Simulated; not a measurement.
# Calculated records

```yaml
crystal:
  lattice:
    - [2.3968705, -3.2692551, 0.0]
    - [2.3968705, 3.2692551, 0.0]
    - [0.0, 0.0, 4.0077147]
  atoms:
    - { symbol: Cs, position: [0.5, 0.5, 0.0], spin: 0.3 }
    - { symbol: O, position: [0.10308105, 0.89691895, 0.5], spin: 0.3 }
    - { symbol: O, position: [0.89691895, 0.10308105, 0.5], spin: 0.3 }
magnetization:
  spin_polarized: true
basis:
  ecutwfc: 500
  xc_grid: 2
hamiltonian:
  xc: r2scan
  pseudopotentials: { kind: paw, paw: { folder: soft_1 } }
kpoints:
  mp_grid: { grid: [10, 10, 10] }
scf:
  occupations: { method: fermi_dirac, width: 0.05 }
  max_iter: 150
output:
  forces: true
  stress: true
relax:
  f_tol: 0.01
  max_steps: 60
  cell: {}
checkpoint:
  write: "../r2scan.run"
  compress: false
  write_wavefunctions: false
  write_every: 100000
# title: The energy per atom of CsO2 (Cmmm)
# method: plane-wave PAW DFT, r2SCAN; relaxation of a reference phase for chemical potentials; PAW set soft_1
# program: unnamed code
# settings: cutoff 500 eV, 10×10×10 k-mesh, smearing width 0.05 eV, PAW set soft 1, starting moments 0.3 0.3 0.3 μB
# cost: 1 run, 52 s in all on 4 threads of Arm Neoverse V2, shared host (the runs of this entry)
# notes: The run is spin-polarised, with a total moment of 1.00 μB a cell (absolute 1.08).
# formation energy from Cs (bcc) and O (O2 molecule): -0.925 eV/atom
# volume per atom, start and end: 20.94 and 20.96 Å³
# cell vectors at the end, lengths: 4.065, 4.065, 3.996 Å
# total moment per atom: 0.33 μB
```

Measured cost of this study's runs, whether or not they are used above (cutoff 500 eV), all on 2 threads of Arm Neoverse V2, shared host:

| run | level | formula | atoms | k-mesh | wall time |
| --- | --- | --- | --- | --- | --- |
| cell relaxation | r2SCAN | Cs | 1 | 9×9×9 | 15 s |
| relaxation of atoms | r2SCAN, spin-polarised | O | 2 | 1×1×1 | 3.1 min |

[Logs are printed without paths, hosts, clocks, repeated set-up lines and the standing remarks that a program may print on its own settings, such as how far it seeks lower states.]

[Hosts, paths, dates, database ids (printed as entryN), source tags and the programs' standing remarks are cut or masked in the printed files.]
